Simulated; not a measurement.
# TiO2 (Anatase): what the settings do to the optical spectrum, part 2 of 2

How far do the settings move the optical read-outs of TiO2 (Anatase)?

DFT, PBE, plane-wave PAW, default files, scalar-relativistic, independent-particle optical response without local fields.

So far. Step 5 (Scissors of 1.2 eV): ε∞ goes from 6.80 to 5.78, the least direct gap goes from 2.46 to 3.66 eV, the onset goes from 2.46 to 3.66 eV and the main peak goes from 4.18 to 5.38 eV, at about the same cost.

## 6. Scissors of 1.6 eV (continued)

The runs together, line E ∥ x or y. Table of Im ε, E ∥ x or y by photon energy; read off at these points:

| photon energy (eV) | base run | scissors of 1.6 eV |
| --- | --- | --- |
| 2.250 | 0.00101 | 0 |
| 2.500 | 1.12 | 0 |
| 2.750 | 2.92 | 0 |
| 3.000 | 3.10 | 0 |
| 3.250 | 4.05 | 0 |
| 3.500 | 6.15 | 0 |
| 3.750 | 11.1 | 0 |
| 4.000 | 9.84 | 0.207 |
| 4.200 | 11.1 | 2.31 |
| 4.250 | 10.5 | 2.67 |
| 4.500 | 7.43 | 3.01 |
| 4.750 | 8.79 | 3.41 |
| 4.950 | 9.50 | 4.76 |
| 5.000 | 9.42 | 5.07 |
| 5.250 | 8.49 | 9.83 |
| 5.350 | 7.28 | 11.1 |
| 5.500 | 5.53 | 10.5 |
| 5.750 | 3.73 | 11.1 |
| 6.000 | 3.86 | 7.99 |
| 6.250 | 4.10 | 8.16 |
| 6.500 | 5.04 | 9.39 |
| 6.750 | 6.00 | 9.10 |
| 6.950 | 8.20 | 7.28 |
| 7.000 | 7.70 | 6.66 |
| 7.250 | 6.46 | 4.09 |
| 7.500 | 5.35 | 3.82 |
| 7.750 | 5.47 | 3.80 |
| 8.000 | 4.58 | 4.83 |
| 8.250 | 3.57 | 5.31 |
| 8.500 | 2.09 | 8.20 |
| 8.550 | 2.02 | 8.20 |
| 8.750 | 2.15 | 6.66 |
| 9.000 | 2.91 | 5.81 |
| 9.150 | 3.65 | 5.27 |
| 9.250 | 3.32 | 5.46 |
| 9.500 | 2.06 | 5.15 |
| 9.750 | 1.65 | 3.85 |
| 10.000 | 1.59 | 2.58 |
| 10.250 | 1.48 | 2.02 |
| 10.500 | 1.32 | 2.55 |
| 10.750 | 1.30 | 3.65 |
| 11.000 | 1.22 | 2.41 |
| 11.250 | 1.12 | 1.74 |

ε∞ goes from 6.80 to 5.53, the least direct gap goes from 2.46 to 4.06 eV, the onset goes from 2.46 to 4.06 eV and the main peak goes from 4.18 to 5.78 eV, at about the same cost.

## 7. Scissors of 2 eV

input.yaml reads:

```yaml
crystal:
  lattice:
    - [-1.8921, 1.8921, 4.7573]
    - [1.8921, -1.8921, 4.7573]
    - [1.8921, 1.8921, -4.7573]
  atoms:
    - { symbol: Ti, position: [0.75, 0.25, 0.5] }
    - { symbol: Ti, position: [0.0, 0.0, 0.0] }
    - { symbol: O, position: [0.7919, 0.7919, 0.0] }
    - { symbol: O, position: [0.5419, 0.0419, 0.5] }
    - { symbol: O, position: [0.9581, 0.4581, 0.5] }
    - { symbol: O, position: [0.2081, 0.2081, 0.0] }
kpoints:
  mp_grid: { grid: [9, 9, 9] }
scf:
  occupations: { method: fixed }
hamiltonian:
  xc: pbe
  pseudopotentials: { kind: paw }
output:
  optics:
    e_range: [0, 14]
    de: 0.05
    sigma: 0.1
    scissors: 2.0
    nscf_kmesh: { grid: [8, 8, 8] }
    bands: { spectra_wanted_up_to: 14 }
```

On the command line:

```sh
> dft run input.yaml --threads 4 --pin off --max-ram 8192MiB --backend cpu --events-out ev --progress --plain --runs-dir out
```

Numbers of over 12 decimals in the logs are rounded to 6 here.

What it wrote:

```text
[...]
Crystal: 6 atoms, lattice volume = 68.125 Å³
Basis set: ecut = 420 eV, 1315 PW (Γ), FFT grids on a1+a3, a2+a3, a3
Bands: 30, of which v1, the nominal top of the filled ones, is band 24 counted from 1 (23 counted from 0)
[...]
k-points: 75 of 729
[...]
SCF 1 converged in 9 iterations: F = -7277.470898 eV  dr2 = 1.08e-13
[...]
SCF converged after 9 iterations
Free energy (F): -7277.470898 eV
[...]
Fermi energy:    7.337334 eV
[...]
(head of the table of spectra)
# eps_inf(xx yy zz) = 5.361400 5.361400 5.183118
# eps_inf_bands = all
# eps_inf_summed_bands(xx yy zz) = 5.082515 5.082515 4.901405
# eps_inf_completed(xx yy zz) = 5.361400 5.361400 5.183118
# k_sum = mesh_cells
# eps2_relative_error = 0.0007
# eps_inf_relative_error = 0.0037
# f_sum_n_eff(xx yy zz) = 20.521628 20.521628 20.576734 of n_electrons = 48.000000
# f_sum_n_eff_momentum_only(xx yy zz) = 17.415044 17.415044 17.344627
# n_bands = 43
# n_bands_set_by = photon_energy
# valid_up_to_ev = 19.879661
# evaluated_top_ev = 78.500000
# all_electron_strengths = true
# band_completion = completed
# lanczos_steps = 18
# wanted_up_to_ev = 14.000000
# change_inside_cells = 0.0047 (estimated)
```

It took 31 s on 4 threads of Arm Neoverse V1, shared host; peak memory 1.2 GiB.

Numbers from this step:

| Quantity | Value |
| --- | --- |
| electronic dielectric constant ε∞, mean over x, y and z (by symmetry where fewer were run) | 5.302 |
| absorption onset, first axis (α over 10⁴ cm⁻¹, or the direct gap if that lies higher) | 4.463 eV |
| main peak of Im epsilon, first axis | 6.179 eV |
| least direct gap on the mesh | 4.463 eV |
| bands summed | 43 |
| spectra valid up to | 19.88 eV |
| electrons in the f-sum | 20.52 |

The runs together, line E ∥ x or y. Im ε, E ∥ x or y against photon energy; read off at these points:

| photon energy (eV) | base run | scissors of 2 eV |
| --- | --- | --- |
| 2.250 | 0.00101 | 0 |
| 2.500 | 1.12 | 0 |
| 2.750 | 2.92 | 0 |
| 3.000 | 3.10 | 0 |
| 3.250 | 4.05 | 0 |
| 3.500 | 6.15 | 0 |
| 3.750 | 11.1 | 0 |
| 4.000 | 9.84 | 0 |
| 4.200 | 11.1 | 7.2e-5 |
| 4.250 | 10.5 | 0.00102 |
| 4.500 | 7.43 | 1.12 |
| 4.750 | 8.79 | 2.92 |
| 4.950 | 9.50 | 3.05 |
| 5.000 | 9.42 | 3.10 |
| 5.250 | 8.49 | 4.05 |
| 5.500 | 5.53 | 6.15 |
| 5.750 | 3.73 | 11.1 |
| 6.000 | 3.86 | 9.85 |
| 6.250 | 4.10 | 10.5 |
| 6.500 | 5.04 | 7.43 |
| 6.750 | 6.00 | 8.79 |
| 6.950 | 8.20 | 9.50 |
| 7.000 | 7.70 | 9.42 |
| 7.250 | 6.46 | 8.49 |
| 7.500 | 5.35 | 5.53 |
| 7.750 | 5.47 | 3.73 |
| 8.000 | 4.58 | 3.86 |
| 8.250 | 3.57 | 4.10 |
| 8.500 | 2.09 | 5.04 |
| 8.750 | 2.15 | 6.00 |
| 8.950 | 2.72 | 8.20 |
| 9.000 | 2.91 | 7.70 |
| 9.150 | 3.65 | 6.66 |
| 9.250 | 3.32 | 6.46 |
| 9.500 | 2.06 | 5.36 |
| 9.750 | 1.65 | 5.47 |
| 10.000 | 1.59 | 4.58 |
| 10.250 | 1.48 | 3.57 |
| 10.500 | 1.32 | 2.09 |
| 10.750 | 1.30 | 2.15 |
| 11.000 | 1.22 | 2.91 |
| 11.250 | 1.12 | 3.32 |

ε∞ goes from 6.80 to 5.30, the least direct gap goes from 2.46 to 4.46 eV, the onset goes from 2.46 to 4.46 eV and the main peak goes from 4.18 to 6.18 eV, at about the same cost.

## 8. Runs side by side

Times are for 4 threads of Arm Neoverse V1, shared host. The series side by side:

| no. | run | absorption onset, first axis (α over 10⁴ cm⁻¹, or the direct gap if that lies higher) (eV) | electronic dielectric constant ε∞, mean over x, y and z (by symmetry where fewer were run) | main peak of Im epsilon, first axis (eV) | time | memory (GiB) |
| --- | --- | --- | --- | --- | --- | --- |
| 1 | spectrum | 2.463 | 6.804 | 4.179 | 30 s | 1.2 |
| 2 | scissors of 0.4 eV | 2.863 | 6.409 | 4.579 | 33 s | 1.2 |
| 3 | scissors of 0.8 eV | 3.263 | 6.072 | 4.979 | 30 s | 1.2 |
| 4 | scissors of 1.2 eV | 3.663 | 5.782 | 5.379 | 32 s | 1.2 |
| 5 | scissors of 1.6 eV | 4.063 | 5.527 | 5.779 | 32 s | 1.2 |
| 6 | scissors of 2 eV | 4.463 | 5.302 | 6.179 | 31 s | 1.2 |

## 9. Results

```yaml
electronic_dielectric_constant_eps_infinity_mean_over_x_y_and_z_by_symmetry_where_fewer_were_run_independent_particles: 6.80
absorption_onset_first_axis_alpha_over_1e4_cm_minus1_or_the_direct_gap_if_that_lies_higher: 2.46 eV
main_peak_of_im_epsilon_first_axis: 4.18 eV
photocurrent_from_vertical_transitions_in_a_film_500_nm_thick_on_a_perfect_mirror_two_passes_am1p5g_no_front_reflection_all_carriers_collected: 6.65 mA/cm²
```

ε∞ moves most in “scissors of 2 eV” (-22 %), “scissors of 1.6 eV” (-19 %) and “scissors of 1.2 eV” (-15 %). Lines 0.1 eV wide carry a tail of absorption under the direct gap, past the threshold already at 2.41 eV. Across the runs of step 8 the absorption onset, first axis (α over 10⁴ cm⁻¹, or the direct gap if that lies higher) runs from 2.46 eV (spectrum) to 4.46 eV (scissors of 2 eV). Excitons and phonon-assisted transitions are missing, and so are local fields; PBE gaps are as a rule too small, which pulls the onset down and ε∞ up. In the base run ε includes the program's bounded estimate of what the bands above those summed add.

[Logs are printed without paths, hosts, clocks, repeated set-up lines and the standing remarks that a program may print on its own settings, such as how far it seeks lower states.]

[Hosts, paths, dates, database ids (printed as entryN), source tags and the programs' standing remarks are cut or masked in the printed files.]
